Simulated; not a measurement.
# H_i (antibonding, by C) (−1) in a 108-atom cell of SiC (P6_3mc)

Aim: the structure, spin and electronic states of H_i (antibonding, by C) in SiC (P6_3mc) with charge −1. The model is a cell of 108 host atoms with 1 H put in.

Calculated with an electronic-structure code; plane-wave PAW DFT, r2SCAN; relaxation and single points of a defect supercell at fixed charge in a uniform background.

## 1. Starting point

The cell holds 109 atoms: 54 Si, 54 C and 1 H. Cell: a = 9.375 Å, b = 9.375 Å, c = 15.334 Å, α = 90.0°, β = 90.0°, γ = 120.0°. It derives from SiC (space group P6_3mc). Nearest the centre at fractional (0.491, 0.509, 0.566): H109 at 0.00 Å, C59 at 1.12 Å, Si51 at 1.87 Å, Si101 at 1.87 Å, Si53 at 1.87 Å, C57 at 2.30 Å, C71 at 2.31 Å, C23 at 2.31 Å. The cell carries charge −1.

Screening for the image-charge correction: ε∞ = (7.09, 7.09, 7.35), ε0 = (10.43, 10.43, 10.95), computed on the host (DFPT, PBEsol, on the r2SCAN cell), and a cell off the functional's own equilibrium shifts the ionic part.

The relaxed host is scaled by +1.5 % along all axes; the dielectric constants are those of the unstrained host.

The cell's shortest repeat is 9.4 Å.

## 2. Relaxing the atoms, r2SCAN

Random displacements of about 0.05 Å break the site symmetry at the start, so that the relaxation can reach a distorted minimum if there is one. Forces are taken at one point at (¼, ¼, ¼). The cell holds 1 electron more than the neutral one, with a uniform background that keeps it neutral on the whole.

Contents of qm1.relax/input.yaml:

```yaml
crystal:
  lattice:
    - [9.37453485, 0.0, 0.0]
    - [-4.68726743, 8.11858533, 0.0]
    - [0.0, 0.0, 15.33448237]
  atoms:
    - { symbol: Si, position: [0.11111111, 0.22222222, 0.8329854] }
    - { symbol: Si, position: [0.22222222, 0.11111111, 0.3329854] }
    - { symbol: Si, position: [0.22222222, 0.11111111, 0.66650102] }
[... 1 atom line left out ...]
    - { symbol: Si, position: [0.0, 0.0, 0.49972248] }
[... 3 atom lines left out ...]
    - { symbol: C, position: [0.11111111, 0.22222222, 0.70799668] }
[... 1 atom line left out ...]
    - { symbol: C, position: [0.22222222, 0.11111111, 0.54152848] }
[... 2 atom lines left out ...]
    - { symbol: Si, position: [0.22222222, 0.44444444, 0.3329854] }
    - { symbol: Si, position: [0.22222222, 0.44444444, 0.66650102] }
[... 1 atom line left out ...]
    - { symbol: Si, position: [0.0, 0.33333333, 0.49972248] }
[... 3 atom lines left out ...]
    - { symbol: C, position: [0.11111111, 0.55555556, 0.70799668] }
[... 1 atom line left out ...]
    - { symbol: C, position: [0.22222222, 0.44444444, 0.54152848] }
[... 3 atom lines left out ...]
    - { symbol: Si, position: [0.22222222, 0.77777778, 0.66650102] }
[... 1 atom line left out ...]
    - { symbol: Si, position: [0.0, 0.66666667, 0.49972248] }
[... 5 atom lines left out ...]
    - { symbol: C, position: [0.22222222, 0.77777778, 0.54152848] }
[... 1 atom line left out ...]
    - { symbol: Si, position: [0.44444444, 0.22222222, 0.8329854] }
[... 1 atom line left out ...]
    - { symbol: Si, position: [0.55555556, 0.11111111, 0.66650102] }
[... 1 atom line left out ...]
    - { symbol: Si, position: [0.33333333, 0.0, 0.49972248] }
[... 3 atom lines left out ...]
    - { symbol: C, position: [0.44444444, 0.22222222, 0.70799668] }
[... 1 atom line left out ...]
    - { symbol: C, position: [0.55555556, 0.11111111, 0.54152848] }
[... 1 atom line left out ...]
    - { symbol: Si, position: [0.44444444, 0.55555556, 0.8329854] }
    - { symbol: Si, position: [0.55555556, 0.44444444, 0.3329854] }
    - { symbol: Si, position: [0.55555556, 0.44444444, 0.66650102] }
[... 1 atom line left out ...]
    - { symbol: Si, position: [0.33333333, 0.33333333, 0.49972248] }
[... 2 atom lines left out ...]
    - { symbol: C, position: [0.33333333, 0.33333333, 0.37436694] }
    - { symbol: C, position: [0.44444444, 0.55555556, 0.70799668] }
[... 1 atom line left out ...]
    - { symbol: C, position: [0.55555556, 0.44444444, 0.54152848] }
[... 2 atom lines left out ...]
    - { symbol: Si, position: [0.55555556, 0.77777778, 0.3329854] }
    - { symbol: Si, position: [0.55555556, 0.77777778, 0.66650102] }
[... 1 atom line left out ...]
    - { symbol: Si, position: [0.33333333, 0.66666667, 0.49972248] }
[... 2 atom lines left out ...]
    - { symbol: C, position: [0.33333333, 0.66666667, 0.37436694] }
    - { symbol: C, position: [0.44444444, 0.88888889, 0.70799668] }
[... 1 atom line left out ...]
    - { symbol: C, position: [0.55555556, 0.77777778, 0.54152848] }
[... 5 atom lines left out ...]
    - { symbol: Si, position: [0.66666667, 0.0, 0.49972248] }
[... 7 atom lines left out ...]
    - { symbol: Si, position: [0.77777778, 0.55555556, 0.8329854] }
[... 1 atom line left out ...]
    - { symbol: Si, position: [0.88888889, 0.44444444, 0.66650102] }
[... 1 atom line left out ...]
    - { symbol: Si, position: [0.66666667, 0.33333333, 0.49972248] }
[... 2 atom lines left out ...]
    - { symbol: C, position: [0.66666667, 0.33333333, 0.37436694] }
    - { symbol: C, position: [0.77777778, 0.55555556, 0.70799668] }
[... 1 atom line left out ...]
    - { symbol: C, position: [0.88888889, 0.44444444, 0.54152848] }
[... 2 atom lines left out ...]
    - { symbol: Si, position: [0.88888889, 0.77777778, 0.3329854] }
    - { symbol: Si, position: [0.88888889, 0.77777778, 0.66650102] }
[... 1 atom line left out ...]
    - { symbol: Si, position: [0.66666667, 0.66666667, 0.49972248] }
[... 2 atom lines left out ...]
    - { symbol: C, position: [0.66666667, 0.66666667, 0.37436694] }
    - { symbol: C, position: [0.77777778, 0.88888889, 0.70799668] }
[... 1 atom line left out ...]
    - { symbol: C, position: [0.88888889, 0.77777778, 0.54152848] }
[... 1 atom line left out ...]
    - { symbol: H, position: [0.490717, 0.509283, 0.565909] }
  host:
    repeats: [3, 3, 1]
    atoms:
      - { symbol: Si, position: [0.33333333, 0.66666667, 0.8329854] }
      - { symbol: Si, position: [0.66666667, 0.33333333, 0.3329854] }
      # ... 10 more atoms of the perfect host
total_charge: -1
basis:
  ecutwfc: 500
  xc_grid: 2
hamiltonian:
  xc: r2scan
  pseudopotentials: { kind: paw, paw: { folder: soft_1 } }
kpoints:
  mp_grid: { grid: [1, 1, 1], shift: [0.25, 0.25, 0.25] }
scf:
  occupations: { method: fixed }
  max_iter: 80
output:
  forces: true
  charged_corrections:
    epsilon: [7.09, 7.09, 7.35]
    static_epsilon: [10.43, 10.43, 10.95]
    defect_position: [0.490717, 0.509283, 0.565909]
relax:
  f_tol: 0.02
  max_steps: 80
  random_displacement: { amplitude: 0.05, seed: 6416 }
checkpoint:
  write: "../qm1.relax.run"
  compress: false
  write_wavefunctions: true
  write_every: 100000
```

Launch:

```bash
dft run input.yaml --threads 8 --pin off --max-ram 15073MiB --backend cpu --events-out ev --progress --plain --runs-dir out
```

Numbers of over 12 decimals in the logs are rounded to 6 here.

Log:

```text
[... repeated set-up lines and file paths are left out, and long positions are rounded to six places ...]
Engine: dft, aarch64-unknown-linux-gnu
Pseudopotentials: kind: paw
Pseudopotential: Si, paw, valence charge 4, recommended cutoff 500 eV (meta_gga), soft_1/Si.paw
Pseudopotential: C, paw, valence charge 4, recommended cutoff 500 eV (meta_gga), soft_1/C.paw
Pseudopotential: H, paw, valence charge 1, recommended cutoff 500 eV (meta_gga), soft_1/H.paw
Functional definition: r2SCAN
  parameter k0 = 0.174
  parameter k1 = 0.065
  parameter a1 = 4.9479
  exchange = r2scan_x(k0 = k0, k1 = k1, a1 = a1)
  correlation = r2scan_c
Crystal: 109 atoms, lattice volume = 1167.076 Å³
Basis set: ecut = 500 eV, 29623 PW (Γ), exchange–correlation on 144×144×240 points (8 copies of the dense FFT grid, shifted against one another)
Bands: 326, of which v1, the nominal top of the filled ones, is band 217 counted from 1 (216 counted from 0)
Symmetry: 1 space group operations
k-points: 1
Non-local potential: Si, projectors of the file, l = 0: 2, l = 1: 2, l = 2: 1
Non-local potential: C, projectors of the file, l = 0: 2, l = 1: 2, l = 2: 1
Non-local potential: H, projectors of the file, l = 0: 2, l = 1: 1
PAW form: soft (Blöchl's): semilocal exchange-correlation on the pseudo side does not see the compensation charge
PAW frozen core: Si, regenerated for the run's functional (the file was generated under x = pbe(κ = 0.804, μ = 0.219515), c = pbe(β = 0.066725))
PAW frozen core: C, regenerated for the run's functional (the file was generated under x = pbe(κ = 0.804, μ = 0.219515), c = pbe(β = 0.066725))
PAW one-centre angular grid: Si, 302 points (default); XC on 160 Gauss nodes
PAW one-centre angular grid: C, 302 points (default); XC on 219 of its mesh's 2255 points in the sphere
PAW one-centre angular grid: H, 302 points (default); XC on 160 Gauss nodes
Initial density: superposition of atomic densities (chi_scale 0.1, normalization cell, long waves kept (reshape's long-wave potential 0.02 eV rms))
Initial wavefunctions: pseudopotential atomic-orbital guess
Functional: x = r2scan, c = r2scan; τ floored in thin density (d = 2e-4 eV/Å³)
SCF iter   1: F=—  HF=-48183.651173 eV  |F-HF|=—  |Δ(HF+E_count)|=         —  Δρ=1.23e-1  dr2=2.22e2  dr2_τ=2.47e1  ethr=3.10e-3  ⟨swp⟩=5.0  Hψ=1111  notcnv=0  defer=105
preconditioner: auto → Resta (q_TF=auto, 2.314 Å⁻¹)  ε∞=3.9  [insulator: Δε(μ)=0.112 eV  Ē_g=13.271 eV  n_scr=244 (ndim 8)  ℏωp=22.6 eV  f_vac=0.000  ε∞_Penn≈3.9]
SCF iter   2: F=—  HF=-48129.390154 eV  |F-HF|=—  |Δ(HF+E_count)|=    5.43e1  Δρ=4.57e-2  dr2=2.24e1  dr2_τ=2.56e0  ethr=3.10e-3  ⟨swp⟩=4.0  Hψ=755  notcnv=0  defer=105
SCF iter   3: F=—  HF=-48131.072721 eV  |F-HF|=—  |Δ(HF+E_count)|=    1.68e0  Δρ=1.82e-2  dr2=2.64e0  dr2_τ=8.02e-2  ethr=3.10e-3  ⟨swp⟩=2.0  Hψ=501  notcnv=0  defer=105
SCF iter   4: F=—  HF=-48131.729944 eV  |F-HF|=—  |Δ(HF+E_count)|=   6.57e-1  Δρ=2.88e-3  dr2=1.58e0  dr2_τ=6.26e-3  ethr=6.08e-4  ⟨swp⟩=5.0  Hψ=522  notcnv=0  defer=107
SCF iter   5: F=—  HF=-48131.555707 eV  |F-HF|=—  |Δ(HF+E_count)|=   1.74e-1  Δρ=1.27e-3  dr2=2.76e-2  dr2_τ=9.45e-4  ethr=3.64e-4  ⟨swp⟩=3.0  Hψ=340  notcnv=0  defer=107
SCF iter   6: F=—  HF=-48131.562934 eV  |F-HF|=—  |Δ(HF+E_count)|=   7.23e-3  Δρ=4.82e-4  dr2=4.09e-2  dr2_τ=1.41e-4  ethr=6.36e-6  ⟨swp⟩=4.0  Hψ=444  notcnv=0  defer=107
SCF iter   7: F=—  HF=-48131.560864 eV  |F-HF|=—  |Δ(HF+E_count)|=   2.07e-3  Δρ=1.73e-4  dr2=4.23e-3  dr2_τ=2.18e-5  ethr=6.36e-6  ⟨swp⟩=3.0  Hψ=300  notcnv=0  defer=107
SCF iter   8: F=—  HF=-48131.560082 eV  |F-HF|=—  |Δ(HF+E_count)|=   7.82e-4  Δρ=4.94e-5  dr2=1.28e-4  dr2_τ=8.29e-7  ethr=9.74e-7  ⟨swp⟩=1.0  Hψ=326  notcnv=0  defer=107
SCF iter   9: F=—  HF=-48131.560079 eV  |F-HF|=—  |Δ(HF+E_count)|=   2.43e-6  Δρ=1.68e-5  dr2=2.80e-5  dr2_τ=3.16e-7  ethr=2.96e-8  ⟨swp⟩=3.0  Hψ=385  notcnv=0  defer=107
SCF iter  10: F=-48131.560076 eV  HF=-48131.560077 eV  |F-HF|=1.15e-6  |Δ(HF+E_count)|=   2.00e-6  Δρ=5.65e-6  dr2=1.38e-6  dr2_τ=1.24e-8  ethr=2.30e-9  ⟨swp⟩=4.0  Hψ=876  notcnv=0
SCF 1 converged in 10 iterations: F = -48131.560076 eV  dr2 = 1.38e-6
  greatest PAW one-centre occupation: 0.672 electrons in one spin orbital (limit 2), on the C atom at site 58 (counted from 0), in its partial waves of l = 0
relax step   1: F+E_penalty+E_count = -48131.56007624 eV  Δ(F+E_penalty+E_count) = +0.000e0 eV  max|allowed force component| = 4.097e0 eV/Å  Δτ_max = 0.0000 Å  (10 SCF iters, dr2 threshold 1.00e-5 eV, accepted)
[... the SCF cycles and remarks between the steps are left out from here to the last step ...]
relax step   2: F+E_penalty+E_count = -48134.54695955 eV  Δ(F+E_penalty+E_count) = -2.987e0 eV  max|allowed force component| = 1.707e0 eV/Å  Δτ_max = 0.1143 Å  (7 SCF iters, dr2 threshold 1.00e-4 eV, accepted)
relax step   3: F+E_penalty+E_count = -48135.15400566 eV  Δ(F+E_penalty+E_count) = -6.070e-1 eV  max|allowed force component| = 3.900e0 eV/Å  Δτ_max = 0.2000 Å  (7 SCF iters, dr2 threshold 1.00e-4 eV, accepted)
relax step   4: F+E_penalty+E_count = -48135.55319966 eV  Δ(F+E_penalty+E_count) = -3.992e-1 eV  max|allowed force component| = 4.622e-1 eV/Å  Δτ_max = 0.2000 Å  (6 SCF iters, dr2 threshold 1.00e-4 eV, accepted)
relax step   5: F+E_penalty+E_count = -48135.67479532 eV  Δ(F+E_penalty+E_count) = -1.216e-1 eV  max|allowed force component| = 8.180e-1 eV/Å  Δτ_max = 0.2000 Å  (6 SCF iters, dr2 threshold 1.34e-5 eV, accepted)
relax step   6: F+E_penalty+E_count = -48135.82744896 eV  Δ(F+E_penalty+E_count) = -1.527e-1 eV  max|allowed force component| = 1.704e0 eV/Å  Δτ_max = 0.1922 Å  (6 SCF iters, dr2 threshold 4.18e-5 eV, accepted)
relax step   7: F+E_penalty+E_count = -48136.11372980 eV  Δ(F+E_penalty+E_count) = -2.863e-1 eV  max|allowed force component| = 2.021e0 eV/Å  Δτ_max = 0.1950 Å  (6 SCF iters, dr2 threshold 1.00e-4 eV, accepted)
relax step   8: F+E_penalty+E_count = -48136.31921601 eV  Δ(F+E_penalty+E_count) = -2.055e-1 eV  max|allowed force component| = 2.945e0 eV/Å  Δτ_max = 0.1978 Å  (6 SCF iters, dr2 threshold 1.00e-4 eV, accepted)
relax step   9: F+E_penalty+E_count = -48136.55196169 eV  Δ(F+E_penalty+E_count) = -2.327e-1 eV  max|allowed force component| = 2.056e0 eV/Å  Δτ_max = 0.1730 Å  (4 SCF iters, dr2 threshold 1.00e-4 eV, accepted)
relax step  10: F+E_penalty+E_count = -48136.71306447 eV  Δ(F+E_penalty+E_count) = -1.611e-1 eV  max|allowed force component| = 7.009e-1 eV/Å  Δτ_max = 0.1867 Å  (4 SCF iters, dr2 threshold 1.00e-4 eV, accepted)
relax step  11: F+E_penalty+E_count = -48136.72965334 eV  Δ(F+E_penalty+E_count) = -1.659e-2 eV  max|allowed force component| = 1.660e-1 eV/Å  Δτ_max = 0.0317 Å  (4 SCF iters, dr2 threshold 5.71e-5 eV, accepted)
relax step  12: F+E_penalty+E_count = -48136.73563557 eV  Δ(F+E_penalty+E_count) = -5.982e-3 eV  max|allowed force component| = 3.596e-2 eV/Å  Δτ_max = 0.0080 Å  (5 SCF iters, dr2 threshold 1.72e-6 eV, accepted)
SCF iter   1: F=—  HF=-48136.736511 eV  |F-HF|=—  |Δ(HF+E_count)|=         —  Δρ=1.93e-4  dr2=4.13e-4  dr2_τ=3.16e-4  ethr=1.83e-6  ⟨swp⟩=5.0  Hψ=620  notcnv=0  defer=107
SCF iter   2: F=—  HF=-48136.736490 eV  |F-HF|=—  |Δ(HF+E_count)|=   2.06e-5  Δρ=9.90e-5  dr2=9.35e-5  dr2_τ=2.21e-6  ethr=9.53e-8  ⟨swp⟩=2.0  Hψ=453  notcnv=0  defer=107
SCF iter   3: F=—  HF=-48136.736005 eV  |F-HF|=—  |Δ(HF+E_count)|=   4.85e-4  Δρ=2.04e-5  dr2=3.56e-6  dr2_τ=4.81e-7  ethr=2.16e-8  ⟨swp⟩=2.0  Hψ=383  notcnv=0  defer=104
SCF iter   4: F=—  HF=-48136.736006 eV  |F-HF|=—  |Δ(HF+E_count)|=   6.46e-7  Δρ=4.89e-6  dr2=2.17e-7  dr2_τ=1.60e-8  ethr=8.19e-10  ⟨swp⟩=2.0  Hψ=432  notcnv=0  defer=104
SCF iter   5: F=-48136.736006 eV  HF=-48136.736006 eV  |F-HF|=2.39e-9  |Δ(HF+E_count)|=   9.90e-8  Δρ=1.23e-6  dr2=1.74e-8  dr2_τ=2.30e-9  ethr=2.30e-11  ⟨swp⟩=5.0  Hψ=966  notcnv=0
SCF 13 converged in 5 iterations: F = -48136.736006 eV  dr2 = 1.74e-8
relax step  13: F+E_penalty+E_count = -48136.73600578 eV  Δ(F+E_penalty+E_count) = -3.702e-4 eV  max|allowed force component| = 1.494e-2 eV/Å  Δτ_max = 0.0060 Å  (5 SCF iters, accepted)
NSCF: frozen V_eff on 1 k-points
the band table was solved once a step of the walk had ended and its energy, with any forces and stress, was formed, with the checks that follow a solve (1760 applications of the Hamiltonian). They found nothing against the state; [...]
iter 1 solved again at ethr=4.02e-12 eV; its pass at ethr=3.10e-3 eV (dr2=1.74e-8 eV) is discarded
SCF iter   1: F=—  HF=-48136.736006 eV  |F-HF|=—  |Δ(HF+E_count)|=         —  Δρ=1.23e-6  dr2=1.74e-8  dr2_τ=2.30e-9  ethr=4.02e-12  ⟨swp⟩=1.0  Hψ=905  notcnv=0
SCF iter   2: F=-48136.736006 eV  HF=-48136.736006 eV  |F-HF|=2.23e-9  |Δ(HF+E_count)|=   1.19e-9  Δρ=5.87e-7  dr2=3.21e-9  dr2_τ=2.13e-10  ethr=4.00e-12  ⟨swp⟩=4.0  Hψ=749  notcnv=0
SCF 14 converged in 2 iterations: F = -48136.736006 eV  dr2 = 3.21e-9
NSCF: frozen V_eff on 1 k-points
the band table was solved once a step of the walk had ended and its energy, with any forces and stress, was formed, with the checks that follow a solve (1051 applications of the Hamiltonian). They found nothing against the state; [...]
SCF converged after 2 iterations
Free energy (F): -48136.736006 eV
Harris-Foulkes:  -48136.736006 eV  (|F-HF|=2.23e-9)
Internal energy: -48136.736006 eV  (E = F + TS)
E sigma→0 (E₀):  -48136.736006 eV
Fermi energy:    10.765862 eV
--- Per-component energies (eV) ---
  E_band       = 1185.434993
  E_kinetic    = 7125.815737
  E_local      = -5318.578661  (includes V_loc(G=0)·N_el)
  E_nonlocal   = 2361.263967
  E_hartree    = 1776.817745
  E_xc         = -5457.792322
  E_vxc        = -6336.287224  (∫ρ·V_xc dr)
  E_paw        = -33466.380411  (= ΣΔE_a)
  E_vpaw       = -496.481977  (= ΣTr[D̂ρ^β])
  E_aug_tail   = 0.000749  (compensation charges beyond the density's cutoff)
  E_vtau       = 296.066958  (kinetic-family band-sum trace: ∫τ·v_τ [+ j·A + Jᵃ·Aᵃ] dr)
  E_ewald      = -15152.417632
  E_core_change = -5.465177  (= ΣΔE_core)
  E_smearing   = -0.000000  (= −TS)
  E_closure    = 0.000000  (closes the sum)
  E_deformation_potential = -17.317986  (in the stress; not in F)
  Σ components = -48136.736006   (vs F -48136.736006, Δ=0.00e0)
--- Forces (eV/Å), atoms counted from 1 ---
  atom   1  Si    -0.00082633     0.00116815    -0.00121882
  atom   2  Si     0.00184773     0.00027752     0.00447378
  [... 12 atoms left out ...]
  atom  15  Si     0.00020594    -0.00133841    -0.00052778
  [... 7 atoms left out ...]
  atom  23  C      0.00195778     0.00020892    -0.00251834
  [... 27 atoms left out ...]
  atom  51  Si     0.00337095     0.00012816     0.00517229
  [... 1 atom left out ...]
  atom  53  Si    -0.00119419    -0.00078116    -0.00113871
  [... 3 atoms left out ...]
  atom  57  C     -0.00543950     0.00253688    -0.00299235
  [... 1 atom left out ...]
  atom  59  C      0.00718492    -0.00711924     0.00025560
  [... 3 atoms left out ...]
  atom  63  Si     0.00310537    -0.00093590    -0.00258710
  [... 7 atoms left out ...]
  atom  71  C      0.00072551    -0.00074423    -0.00322510
  [... 29 atoms left out ...]
  atom 101  Si     0.00051425     0.00020915     0.00070474
  [... 7 atoms left out ...]
  atom 109  H     -0.00754569     0.00776167    -0.01519032
  max |Σ_I F_I| component: 2.10e-2 eV/Å
--- Charged-cell corrections in eV (Makov–Payne, q = -1.000 e, ε = [10.430, 10.430, 10.950]) ---
  F (periodic)     = -48136.736006  (uncorrected; the corrections below are reported, never added to it)
  E_corr1          = +0.164062  (monopole, q²α_M/2ε̄L, of the cell on which ε is isotropic)
  F Makov-Payne    = -48136.571944  (F + E_corr1; no measured alignment; for a localised charge, not one spread in a band: unchecked)
  no potential alignment in this run, which stands beside a crystal: run the host's input off dft write-host-input, and read the two finished runs by dft place-levels (neither reads a slab, a wire or a sheet, whose cell leaves a vacuum)
--- Band table (eV) ---
  k-point 0: bands = ["-6.7068", "-6.4183", "-6.2497", "-6.2205", [... 318 left out ...] "17.2221", "17.2734", "17.3038", "17.3190"]
--- Relaxed structure (13 steps of the walk, 13 accepted, 0 SCFs on fresh bases) ---
  F+E_penalty+E_count = -48136.73600578 eV   max|allowed force component| = 1.494e-2 eV/Å
  atoms:
    - { symbol: Si, position: [0.111127, 0.222032, 0.832925] }
    - { symbol: Si, position: [0.220487, 0.111479, 0.331073] }
    [... 12 atoms left out ...]
    - { symbol: Si, position: [0.222095, 0.445588, 0.665711] }
    [... 7 atoms left out ...]
    - { symbol: C, position: [0.221574, 0.444701, 0.540118] }
    [... 27 atoms left out ...]
    - { symbol: Si, position: [0.555351, 0.444563, 0.715760] }
    [... 1 atom left out ...]
    - { symbol: Si, position: [0.328569, 0.332444, 0.494965] }
    [... 3 atoms left out ...]
    - { symbol: C, position: [0.440118, 0.559861, 0.708616] }
    [... 1 atom left out ...]
    - { symbol: C, position: [0.554609, 0.445417, 0.523348] }
    [... 3 atoms left out ...]
    - { symbol: Si, position: [0.554350, 0.777896, 0.665725] }
    [... 7 atoms left out ...]
    - { symbol: C, position: [0.555314, 0.778447, 0.540109] }
    [... 29 atoms left out ...]
    - { symbol: Si, position: [0.667578, 0.671403, 0.494964] }
    [... 7 atoms left out ...]
    - { symbol: H, position: [0.554833, 0.444940, 0.594351] }
```

It took 3.1 min on 8 threads of Arm Neoverse V2, shared host; peak memory 3.2 GiB; 23 min of CPU time.

Step by step:

| step | energy less that of the first step (eV) | largest force component (eV/Å) |
| --- | --- | --- |
| 1 | 0.0000 | 4.0974 |
| 2 | -2.9869 | 1.7070 |
| 3 | -3.5939 | 3.8998 |
| 4 | -3.9931 | 0.4622 |
| 5 | -4.1147 | 0.8180 |
| 6 | -4.2674 | 1.7036 |
| 7 | -4.5537 | 2.0215 |
| 8 | -4.7591 | 2.9448 |
| 9 | -4.9919 | 2.0558 |
| 10 | -5.1530 | 0.7009 |
| 11 | -5.1696 | 0.1660 |
| 12 | -5.1756 | 0.0360 |
| 13 | -5.1759 | 0.0149 |

The atoms that moved most (Å, from the sites as typed, ahead of the random displacement, the mean shift of all atoms taken out):

| atom | dx | dy | dz | length |
| --- | --- | --- | --- | --- |
| H109 | 0.902 | -0.522 | 0.439 | 1.131 |
| Si51 | -0.003 | 0.002 | 0.759 | 0.759 |
| C59 | -0.014 | 0.009 | -0.276 | 0.276 |
| Si101 | -0.014 | 0.039 | -0.070 | 0.081 |
| Si53 | -0.041 | -0.006 | -0.070 | 0.081 |
| C57 | -0.061 | 0.036 | 0.013 | 0.072 |
| Si89 | 0.010 | -0.006 | -0.070 | 0.071 |
| C93 | 0.057 | 0.041 | 0.009 | 0.071 |

The largest force component ends at 0.0149 eV/Å, within the tolerance of 0.02 eV/Å. The energy fell by 5.18 eV, counted from the randomly displaced start.

Neighbours of H109 at the end:

| atom | distance (Å) |
| --- | --- |
| C59 | 1.089 |
| Si51 | 1.862 |
| Si89 | 2.379 |
| Si53 | 2.387 |
| Si101 | 2.388 |
| C57 | 2.559 |
| C45 | 2.566 |
| C93 | 2.567 |

Among the bonds that opened: Si51–C59 1.92 to 2.95 Å.

Among the atoms that came to bonding distance: Si51–Si37 2.53 Å (from 3.13); Si51–Si49 2.52 Å (from 3.13); Si51–Si85 2.53 Å (from 3.13).

[end of part 1 of 2]

[Logs are printed without paths, hosts, clocks, repeated set-up lines and the standing remarks that a program may print on its own settings, such as how far it seeks lower states.]

[Hosts, paths, dates, database ids (printed as entryN), source tags and the programs' standing remarks are cut or masked in the printed files.]

[A defect's name tells the site on which it was built; relaxed atoms can leave that site.]

[For some hosts the program warned that the k-mesh of the response run may be too coarse for force constants and the static dielectric constant; such warnings are not shown here.]
